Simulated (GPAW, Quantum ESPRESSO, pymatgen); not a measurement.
**V3Si: a ladder of relaxations against experiment**

A determination of V3Si (Physica Status Solidi, Sectio A: Applied Research 44 499 1977; from the Crystallography Open Database) has the symmetry Pm-3n by its coordinates and, in the standard setting, a = 4.7249 Å; the temperature isn't stated. Of 3 other database entries left by a screen for date, conditions and known doubts (one for each paper, copies merged, outliers from papers on other subjects dropped), 3 agree within 0.3 % on the edges; their volumes differ by -0.2 to +0.8 %. An edge of 4.7243 Å at 300 K is reported in arxiv:2309.11055. The runs start from another database entry of the same phase, one of these (a = 4.7320 Å). The calculations give a static lattice, without the thermal and zero-point expansion that the measured cell holds, so a cell somewhat smaller than measured can be the better one. How near does each level of theory come, and at what cost?

Program: Quantum ESPRESSO 7.5. Level of theory: plane-wave DFT, scalar-relativistic, without spin-orbit coupling; levels PBE, PBEsol, LDA, vdW-DF-cx, rVV10 and rev-vdW-DF2, program as each step says. Results are calculated unless marked as measured.

## 1. The starting structure

Symmetry: Pm-3n, No. 223, cubic system. Conventional cell: a = 4.732 Å, b = 4.732 Å, c = 4.732 Å, α = 90.00°, β = 90.00°, γ = 90.00°. Nearest to V lie 2 V at 2.37 Å and 4 Si at 2.65 Å. Nearest to Si lie 12 V at 2.65 Å. Farther neighbours are not listed.

As a file:

```cif
data_structure
_symmetry_space_group_name_H-M 'Pm-3n'
_symmetry_Int_Tables_number 223
_cell_length_a 4.7320
_cell_length_b 4.7320
_cell_length_c 4.7320
_cell_angle_alpha 90.000
_cell_angle_beta 90.000
_cell_angle_gamma 90.000
_cell_volume 105.96
loop_
_atom_site_label
_atom_site_type_symbol
_atom_site_symmetry_multiplicity
_atom_site_Wyckoff_symbol
_atom_site_fract_x
_atom_site_fract_y
_atom_site_fract_z
_atom_site_occupancy
V1 V 6 c 0.25000 0.00000 0.50000 1
Si1 Si 2 a 0.00000 0.00000 0.00000 1
```

## 2. PBE, the base run (Quantum ESPRESSO, GBRV 1.5 ultrasoft)

The work starts with PBE at the base settings of this series. The cutoff is 544 eV.

pw.in

```
&control
  calculation = 'vc-relax'
  pseudo_dir = './'
  outdir = './tmp'
  disk_io = 'none'
  tstress = .true.
  tprnfor = .true.
  forc_conv_thr = 3.89e-04
  etot_conv_thr = 1.0e-4
  nstep = 60
/
&system
  ibrav = 0
  nat = 8
  ntyp = 2
  ecutwfc = 40
  ecutrho = 240
  occupations = 'smearing'
  smearing = 'fd'
  degauss = 0.00367
  nspin = 2
  starting_magnetization(1) = 0.40
/
&electrons
  conv_thr = 4.0e-08
  mixing_beta = 0.4
  electron_maxstep = 120
/
&ions
/
&cell
  press_conv_thr = 0.15
/
ATOMIC_SPECIES
  V 50.941 v_pbe_v1.4.uspp.F.UPF
  Si 28.085 si_pbe_v1.uspp.F.UPF
CELL_PARAMETERS angstrom
  4.73200000 0.00000000 0.00000000
  0.00000000 4.73200000 0.00000000
  0.00000000 0.00000000 4.73200000
ATOMIC_POSITIONS crystal
  V 0.25000000 0.00000000 0.50000000
  V 0.50000000 0.75000000 0.00000000
  V 0.75000000 0.00000000 0.50000000
  V 0.50000000 0.25000000 0.00000000
  V 0.00000000 0.50000000 0.75000000
  V 0.00000000 0.50000000 0.25000000
  Si 0.00000000 0.00000000 0.00000000
  Si 0.50000000 0.50000000 0.50000000
K_POINTS automatic
  7 7 7 0 0 0
```

Command:

```
$ OMP_NUM_THREADS=1 mpirun -n 4 pw.x -nk 4 -in pw.in > pw.x.log
```

What it wrote:

```text
Program PWSCF v.7.5 starts

     This program is part of the open-source Quantum ESPRESSO suite
     for quantum simulation of materials; please cite
         "P. Giannozzi et al., J. Phys.:Condens. Matter 21 395502 (2009);
         "P. Giannozzi et al., J. Phys.:Condens. Matter 29 465901 (2017);
         "P. Giannozzi et al., J. Chem. Phys. 152 154105 (2020);
          URL
     in publications or presentations arising from this work. More details at

     Parallel version (MPI & OpenMP), running on       4 processor cores
     Number of MPI processes:                 4
     Threads/MPI process:                     1

     MPI processes distributed on     1 nodes
     161166 MiB available memory on the printing compute node when the environment starts

     Current dimensions of program PWSCF are:
     Max number of different atomic species (ntypx) = 10
     Max number of k-points (npk) =  40000
     Max angular momentum in pseudopotentials (lmaxx) =  4
     Message from routine setup:
     using ibrav=0 with symmetry is DISCOURAGED, use correct ibrav instead

     K-points division:     npool     =       4
     Subspace diagonalization in iterative solution of the eigenvalue problem:
     a serial algorithm will be used

     G-vector sticks info
     --------------------
     sticks:   dense  smooth     PW     G-vecs:    dense   smooth      PW
     Sum        1533    1009    293                45025    24405    3887

     Using Slab Decomposition

     bravais-lattice index     =            0
     lattice parameter (alat)  =       8.9422  a.u.
     unit-cell volume          =     715.0408 (a.u.)^3
     number of atoms/cell      =            8
     number of atomic types    =            2
     number of electrons       =        86.00
     number of Kohn-Sham states=           52
     kinetic-energy cutoff     =      40.0000  Ry
     charge density cutoff     =     240.0000  Ry
     scf convergence threshold =      4.0E-08
     mixing beta               =       0.4000
     number of iterations used =            8  plain     mixing
     energy convergence thresh.=      1.0E-04
     force convergence thresh. =      3.9E-04
     press convergence thresh. =      1.5E-01
     Exchange-correlation= SLA  PW   PBE  PBE
                           (   1   4   3   4   0   0   0)
     nstep                     =           60

     celldm(1)=   8.942184  celldm(2)=   0.000000  celldm(3)=   0.000000
     celldm(4)=   0.000000  celldm(5)=   0.000000  celldm(6)=   0.000000

     crystal axes: (cart. coord. in units of alat)
               a(1) = (   1.000000   0.000000   0.000000 )
               a(2) = (   0.000000   1.000000   0.000000 )
               a(3) = (   0.000000   0.000000   1.000000 )

     reciprocal axes: (cart. coord. in units 2 pi/alat)
               b(1) = (  1.000000  0.000000  0.000000 )
               b(2) = (  0.000000  1.000000  0.000000 )
               b(3) = (  0.000000  0.000000  1.000000 )

     PseudoPot. # 1 for V  read from file:
     ./v_pbe_v1.4.uspp.F.UPF
     Pseudo is Ultrasoft + core correction, Zval = 13.0
     Generated by new atomic code, or converted to UPF format
     Using radial grid of  853 points,  6 beta functions with:
                l(1) =   0
                l(2) =   0
                l(3) =   1
                l(4) =   1
                l(5) =   2
                l(6) =   2
     Q(r) pseudized with  8 coefficients,  rinner =    1.100   1.100   1.100
                                                       1.100   1.100

     PseudoPot. # 2 for Si read from file:
     ./si_pbe_v1.uspp.F.UPF
     Pseudo is Ultrasoft + core correction, Zval =  4.0
     Generated by new atomic code, or converted to UPF format
     Using radial grid of  899 points,  6 beta functions with:
                l(1) =   0
                l(2) =   0
                l(3) =   1
                l(4) =   1
[...]
Q(r) pseudized with  8 coefficients,  rinner =    0.900   0.900   0.900
                                                       0.900   0.900

     atomic species   valence    mass     pseudopotential
     V                13.00    50.94100     V ( 1.00)
     Si                4.00    28.08500     Si( 1.00)

     Starting magnetic structure
     atomic species   magnetization
     V               0.400
     Si              0.000

     48 Sym. Ops., with inversion, found (24 have fractional translation)

   Cartesian axes

     site n.     atom                  positions (alat units)
         1        V      tau(   1) = (   0.2500000   0.0000000   0.5000000  )
         2        V      tau(   2) = (   0.5000000   0.7500000   0.0000000  )
         3        V      tau(   3) = (   0.7500000   0.0000000   0.5000000  )
         4        V      tau(   4) = (   0.5000000   0.2500000   0.0000000  )
         5        V      tau(   5) = (   0.0000000   0.5000000   0.7500000  )
         6        V      tau(   6) = (   0.0000000   0.5000000   0.2500000  )
         7        Si     tau(   7) = (   0.0000000   0.0000000   0.0000000  )
         8        Si     tau(   8) = (   0.5000000   0.5000000   0.5000000  )

     number of k points=    20  Fermi-Dirac smearing, width (Ry)=  0.0037
     [... k-point list left out ...]

[...]
2        V      tau(   2) = (   0.4966207   0.7449310   0.0000000  )
         3        V      tau(   3) = (   0.7449310   0.0000000   0.4966207  )
         4        V      tau(   4) = (   0.4966207   0.2483103   0.0000000  )
         5        V      tau(   5) = (   0.0000000   0.4966207   0.7449310  )
         6        V      tau(   6) = (   0.0000000   0.4966207   0.2483103  )
         7        Si     tau(   7) = (   0.0000000   0.0000000   0.0000000  )
         8        Si     tau(   8) = (   0.4966207   0.4966207   0.4966207  )

     number of k points=    20  Fermi-Dirac smearing, width (Ry)=  0.0037
     [... k-point list left out ...]

     Dense  grid:    43819 G-vectors     FFT dimensions: (  48,  48,  48)

     Smooth grid:    23847 G-vectors     FFT dimensions: (  36,  36,  36)

     Estimated max dynamical RAM per process >     117.43 MB

     Estimated total dynamical RAM >     405.54 MB

     Check: negative core charge=   -0.000007
     Generating pointlists ...

     Initial potential from superposition of free atoms

     starting charge      85.9913, renormalised to      86.0000

[...]
Starting wfcs are   68 randomized atomic wfcs

[...]
per-process dynamical memory:   101.7 Mb

     Self-consistent Calculation

[...]
c_bands:  3 eigenvalues not converged
     c_bands:  3 eigenvalues not converged
     c_bands:  2 eigenvalues not converged
     c_bands:  3 eigenvalues not converged
     c_bands:  2 eigenvalues not converged
     c_bands:  2 eigenvalues not converged
     c_bands:  1 eigenvalues not converged
[...]
total energy              =    -889.91894025 Ry
[...]
iteration #  8     ecut=    40.00 Ry     beta= 0.40
     Davidson diagonalization with overlap
     ethr =  8.88E-09,  avg # of iterations =  4.1

[...]
total cpu time spent up to now is      180.3 secs

     total energy              =    -889.91893844 Ry
     estimated scf accuracy    <       0.00002104 Ry

     total magnetization       =    -0.00 Bohr mag/cell
     absolute magnetization    =     0.00 Bohr mag/cell

     iteration #  9     ecut=    40.00 Ry     beta= 0.40
     Davidson diagonalization with overlap
     ethr =  8.88E-09,  avg # of iterations =  4.0

[...]
total cpu time spent up to now is      183.9 secs

     total energy              =    -889.91894322 Ry
     estimated scf accuracy    <       0.00000055 Ry

     total magnetization       =    -0.00 Bohr mag/cell
     absolute magnetization    =     0.00 Bohr mag/cell

     iteration # 10     ecut=    40.00 Ry     beta= 0.40
     Davidson diagonalization with overlap
     ethr =  6.34E-10,  avg # of iterations =  3.4

     negative rho (up, down):  5.073E-03 5.072E-03

     total cpu time spent up to now is      186.9 secs

     total energy              =    -889.91894336 Ry
     estimated scf accuracy    <          1.9E-09 Ry

     total magnetization       =    -0.00 Bohr mag/cell
     absolute magnetization    =     0.00 Bohr mag/cell

     iteration # 11     ecut=    40.00 Ry     beta= 0.40
     Davidson diagonalization with overlap
     ethr =  2.20E-12,  avg # of iterations =  6.9

     negative rho (up, down):  5.073E-03 5.072E-03

     total cpu time spent up to now is      191.7 secs

     total energy              =    -889.91894337 Ry
     estimated scf accuracy    <          6.4E-09 Ry

     total magnetization       =    -0.00 Bohr mag/cell
     absolute magnetization    =     0.00 Bohr mag/cell

     iteration # 12     ecut=    40.00 Ry     beta= 0.40
     Davidson diagonalization with overlap
     ethr =  2.20E-12,  avg # of iterations =  4.5

     negative rho (up, down):  5.073E-03 5.072E-03

     Magnetic moment per site  (integrated on atomic sphere of radius R)
[...]
atom   4 (R=0.206)  charge= 10.8077  magn= -0.0001
     atom   5 (R=0.206)  charge= 10.8077  magn= -0.0001
     atom   6 (R=0.206)  charge= 10.8077  magn= -0.0001
     atom   7 (R=0.231)  charge=  2.6010  magn=  0.0000
     atom   8 (R=0.231)  charge=  2.6010  magn=  0.0000

     total cpu time spent up to now is      195.6 secs

     End of self-consistent calculation
     [... eigenvalues left out ...]
     the Fermi energy is    15.8446 ev

!    total energy              =    -889.91894337 Ry
     estimated scf accuracy    <          1.8E-10 Ry
     smearing contrib. (-TS)   =      -0.00828409 Ry
     internal energy E=F+TS    =    -889.91065928 Ry

     The total energy is F=E-TS. E is the sum of the following terms:
     one-electron contribution =    -328.22373230 Ry
     hartree contribution      =     205.35876975 Ry
     xc contribution           =    -126.98817567 Ry
     ewald contribution        =    -640.05752107 Ry

     total magnetization       =    -0.00 Bohr mag/cell
     absolute magnetization    =     0.00 Bohr mag/cell

     convergence has been achieved in  12 iterations

     negative rho (up, down):  5.073E-03 5.072E-03

     Forces acting on atoms (cartesian axes, Ry/au):

[...]
atom    4 type  1   force =     0.00000000   -0.00000000    0.00000000
     atom    5 type  1   force =     0.00000000    0.00000000    0.00000000
     atom    6 type  1   force =     0.00000000    0.00000000    0.00000000
     atom    7 type  2   force =     0.00000000    0.00000000    0.00000000
     atom    8 type  2   force =     0.00000000    0.00000000    0.00000000

     Total force =     0.000000     Total SCF correction =     0.000000

     Computing stress (Cartesian axis) and pressure

     negative rho (up, down):  5.073E-03 5.072E-03
          total   stress  (Ry/bohr**3)                   (kbar)     P=        0.11
   0.00000076   0.00000000   0.00000000            0.11        0.00        0.00
   0.00000000   0.00000076   0.00000000            0.00        0.11        0.00
   0.00000000   0.00000000   0.00000076            0.00        0.00        0.11

     Message from routine punch:
     Nothing written, as per user request (disk_io='none')

     [... timings left out ...]
=------------------------------------------------------------------------------=
   JOB DONE.
=------------------------------------------------------------------------------=
```

Run time: 3.3 min. Hardware: 4 MPI ranks of Arm Neoverse V1, shared host; peak memory 0.63 GiB.

Relaxation path:

| step | energy less that of the first step (eV) | largest force (eV/Å) | volume (Å³) |
| --- | --- | --- | --- |
| 1 | 0.0000 | 0.0000 | 105.96 |
| 2 | -0.0253 | 0.0000 | 103.92 |
| 3 | -0.0254 | 0.0000 | 103.84 |
| 4 | -0.0254 | 0.0000 | 103.82 |
| 5 | -0.0252 | 0.0000 | 103.82 |

| conventional cell, symmetrised | before | after | change |
| --- | --- | --- | --- |
| a (Å) | 4.732 | 4.700 | -0.7 % |
| b (Å) | 4.732 | 4.700 | -0.7 % |
| c (Å) | 4.732 | 4.700 | -0.7 % |
| volume (Å³/atom) | 13.24 | 12.98 | -2.0 % |

Final coordinates:

```
V Si
1.0
     4.70002    0.00000    0.00000
     0.00000    4.70002    0.00000
     0.00000    0.00000    4.70002
V Si
6 2
Cartesian
  1.1750 0.0000 2.3500
  2.3500 3.5250 0.0000
  3.5250 0.0000 2.3500
  2.3500 1.1750 0.0000
  0.0000 2.3500 3.5250
  0.0000 2.3500 1.1750
  0.0000 0.0000 0.0000
  2.3500 2.3500 2.3500
```

Quantum ESPRESSO ends a cell relaxation with one calculation on a basis chosen anew, whose energy isn't comparable with those of the walk. The program keeps the symmetry of the start, so no distortion to lower symmetry was tested.

Conventional cell: a = 4.7000 Å (-0.53 %); volume 12.978 Å³ an atom; the starting moments died out.

PBE: volume error -1.6 %.

## 3. PBEsol

PBEsol was built with lattice constants of solids in mind.

Changes to pw.in since step 2:

```diff
@@ -34,4 +34,4 @@
 ATOMIC_SPECIES
-  V 50.941 v_pbe_v1.4.uspp.F.UPF
-  Si 28.085 si_pbe_v1.uspp.F.UPF
+  V 50.941 v_pbesol_v1.4.uspp.F.UPF
+  Si 28.085 si_pbesol_v1.uspp.F.UPF
 CELL_PARAMETERS angstrom
```

What it wrote:

```text
[banner, memory and clock lines left out]
Program PWSCF v.7.5 starts

          URL

     Message from routine setup:
     using ibrav=0 with symmetry is DISCOURAGED, use correct ibrav instead

     G-vector sticks info

     bravais-lattice index     =            0
     lattice parameter (alat)  =       8.9422  a.u.
     unit-cell volume          =     715.0408 (a.u.)^3
     number of atoms/cell      =            8
[...]
Computing stress (Cartesian axis) and pressure

     negative rho (up, down):  4.442E-03 4.442E-03
          total   stress  (Ry/bohr**3)                   (kbar)     P=        0.15
[...]
0.00000000   0.00000105   0.00000000            0.00        0.15        0.00
   0.00000000   0.00000000   0.00000105            0.00        0.00        0.15

     Message from routine punch:
     Nothing written, as per user request (disk_io='none')

     [... timings left out ...]
[key lines of the parts left out:]
!    total energy              =    -889.31941571 Ry
total magnetization       =    -0.00 Bohr mag/cell
the Fermi energy is    16.3154 ev
convergence has been achieved in  13 iterations
```

Run time: 3.1 min. Hardware: 4 MPI ranks; peak memory 0.63 GiB; 12 min of CPU time.

Conventional cell: a = 4.6487 Å (-1.61 %); volume 12.558 Å³ an atom; the starting moments died out.

PBEsol: volume error -4.8 %, against -1.6 % for PBE; the edges move by 1.09 % at most.

## 4. LDA

LDA binds too strongly as a rule, so it should give a small cell.

Changes to pw.in since step 3:

```diff
@@ -34,4 +34,4 @@
 ATOMIC_SPECIES
-  V 50.941 v_pbesol_v1.4.uspp.F.UPF
-  Si 28.085 si_pbesol_v1.uspp.F.UPF
+  V 50.941 v_lda_v1.4.uspp.F.UPF
+  Si 28.085 si_lda_v1.uspp.F.UPF
 CELL_PARAMETERS angstrom
```

What it wrote:

```text
[banner, memory and clock lines left out]
Program PWSCF v.7.5 starts

          URL

     Message from routine setup:
     using ibrav=0 with symmetry is DISCOURAGED, use correct ibrav instead

     G-vector sticks info

     bravais-lattice index     =            0
     lattice parameter (alat)  =       8.9422  a.u.
     unit-cell volume          =     715.0408 (a.u.)^3
     number of atoms/cell      =            8
[...]
Computing stress (Cartesian axis) and pressure

     negative rho (up, down):  3.590E-03 3.590E-03
          total   stress  (Ry/bohr**3)                   (kbar)     P=        0.17
[...]
0.00000000   0.00000115   0.00000000            0.00        0.17        0.00
   0.00000000   0.00000000   0.00000115            0.00        0.00        0.17

     Message from routine punch:
     Nothing written, as per user request (disk_io='none')

     [... timings left out ...]
[key lines of the parts left out:]
!    total energy              =    -890.05080468 Ry
total magnetization       =    -0.00 Bohr mag/cell
the Fermi energy is    16.6307 ev
convergence has been achieved in  14 iterations
```

The job ended after 3.1 min (4 MPI ranks; peak memory 0.64 GiB).

Conventional cell: a = 4.6069 Å (-2.50 %); volume 12.222 Å³ an atom; the starting moments died out.

LDA: volume error -7.3 %, against -1.6 % for PBE; the edges move by 1.98 % at most.

## 5. vdW-DF-cx

vdW-DF-cx is a nonlocal functional that holds dispersion in the density itself; it runs on the PBE potentials.

Changes to pw.in since step 4:

```diff
@@ -20,2 +20,3 @@
   degauss = 0.00367
+  input_dft = 'vdw-df-cx'
   nspin = 2
@@ -34,4 +35,4 @@
 ATOMIC_SPECIES
-  V 50.941 v_lda_v1.4.uspp.F.UPF
-  Si 28.085 si_lda_v1.uspp.F.UPF
+  V 50.941 v_pbe_v1.4.uspp.F.UPF
+  Si 28.085 si_pbe_v1.uspp.F.UPF
 CELL_PARAMETERS angstrom
```

What it wrote:

```text
[banner, memory and clock lines left out]
Program PWSCF v.7.5 starts

          URL

     IMPORTANT: XC functional enforced from input :
     Exchange-correlation= VDW-DF-CX
                           (   1   4  27   0   1   0   0)
     Any further DFT definition will be discarded
     Please, verify this is what you really want

     Message from routine setup:
[...]
Message from routine punch:
     Nothing written, as per user request (disk_io='none')

     [... timings left out ...]
Note: The following floating-point exceptions are signalling: IEEE_UNDERFLOW_FLAG
Note: The following floating-point exceptions are signalling: IEEE_UNDERFLOW_FLAG
Note: The following floating-point exceptions are signalling: IEEE_UNDERFLOW_FLAG
Note: The following floating-point exceptions are signalling: IEEE_UNDERFLOW_FLAG
[key lines of the parts left out:]
!    total energy              =    -889.56904468 Ry
total magnetization       =    -0.00 Bohr mag/cell
the Fermi energy is    16.2330 ev
convergence has been achieved in  13 iterations
```

Elapsed: 3.9 min, on 4 MPI ranks; peak memory 0.88 GiB; 16 min of CPU time.

Conventional cell: a = 4.6586 Å (-1.40 %); volume 12.638 Å³ an atom; the starting moments died out.

vdW-DF-cx: volume error -4.2 %, against -1.6 % for PBE; the edges move by 0.88 % at most.

(Part 1 of 2 ends here.)

[Logs are printed without paths, hosts, clocks, repeated set-up lines and the standing remarks that a program may print on its own settings, such as how far it seeks lower states.]

[Hosts, paths, dates, database ids (printed as entryN), source tags and the programs' standing remarks are cut or masked in the printed files.]

[Quantum ESPRESSO's closing line is left out.]
